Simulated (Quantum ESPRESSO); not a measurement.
```
! title: BP (F-43m): modes at Γ and the response to a field
! method: DFT LDA, scalar-relativistic, plane waves, GBRV ultrasoft pseudopotentials
! program: Quantum ESPRESSO 7.5
! settings of one run: cutoff 50 Ry, 12×12×12 k-mesh, fixed occupations, response threshold 1.00e-18, field response on, q point (0, 0, 0)
! notes: These are harmonic frequencies at zero temperature: anharmonic shifts and linewidths and thermal expansion are left out.
! space group after relaxation: F-43m
! volume per atom: 11.3 Å³
! gap on the k-mesh: 1.14 eV
! highest optical zone-centre mode (no LO-TO term): 820.7 cm⁻¹
! highest mode moved by the LO-TO term: 827.7 cm⁻¹
! mean high-frequency dielectric constant: 9.21
! largest Born charge in size (third of the trace): 0.630 e
! mean static dielectric constant: 9.37
! imaginary optical modes at the zone centre (no q mesh in this session): none
CELL_PARAMETERS angstrom
-2.24642 0.00000 2.24642
0.00000 2.24642 2.24642
-2.24642 2.24642 0.00000
ATOMIC_POSITIONS crystal
B 0.00000 0.00000 0.00000
P 0.25000 0.25000 0.25000
```

Measured cost of this study's runs, whether or not they are used above (LDA, BP, 2 atoms), on shared hosts:

| program | run | k-mesh | cutoff | hardware | runs | wall time |
| --- | --- | --- | --- | --- | --- | --- |
| Quantum ESPRESSO's pw.x | SCF | 6×6×6 | 50 Ry | 4 MPI ranks of Arm Neoverse V1 | 1 | 1.8 s |
| Quantum ESPRESSO's pw.x | cell relaxation | 10×10×10 | 60 Ry | 4 MPI ranks of Arm Neoverse V1 | 1 | 14 s |
| Quantum ESPRESSO's pw.x | SCF | 12×12×12 | 50 Ry | 4 MPI ranks of Arm Neoverse V1 | 10 | 4.7 to 9.6 s each |
| Quantum ESPRESSO's ph.x | phonons by linear response | 12×12×12 | 50 Ry | 4 MPI ranks of Arm Neoverse V1 | 10 | 45 to 62 s each |
| Quantum ESPRESSO's dynmat.x | zone-centre modes, IR and Raman | 12×12×12 | 50 Ry | 1 thread of Arm Neoverse V1 | 3 | 0.47 s each |
| Quantum ESPRESSO's dynmat.x | zone-centre modes, IR and Raman (altered settings) | 12×12×12 | 50 Ry | 1 thread of Arm Neoverse V1 | 1 | 0.47 s |

Each time is that of one step. Some steps read the files of earlier runs, which need not all be listed here.

[Host names and launcher messages were left out of these logs when they were recorded.]

[Logs are printed without paths, hosts, clocks, repeated set-up lines and the standing remarks that a program may print on its own settings, such as how far it seeks lower states.]

[Hosts, paths, dates, database ids (printed as entryN), source tags and the programs' standing remarks are cut or masked in the printed files.]
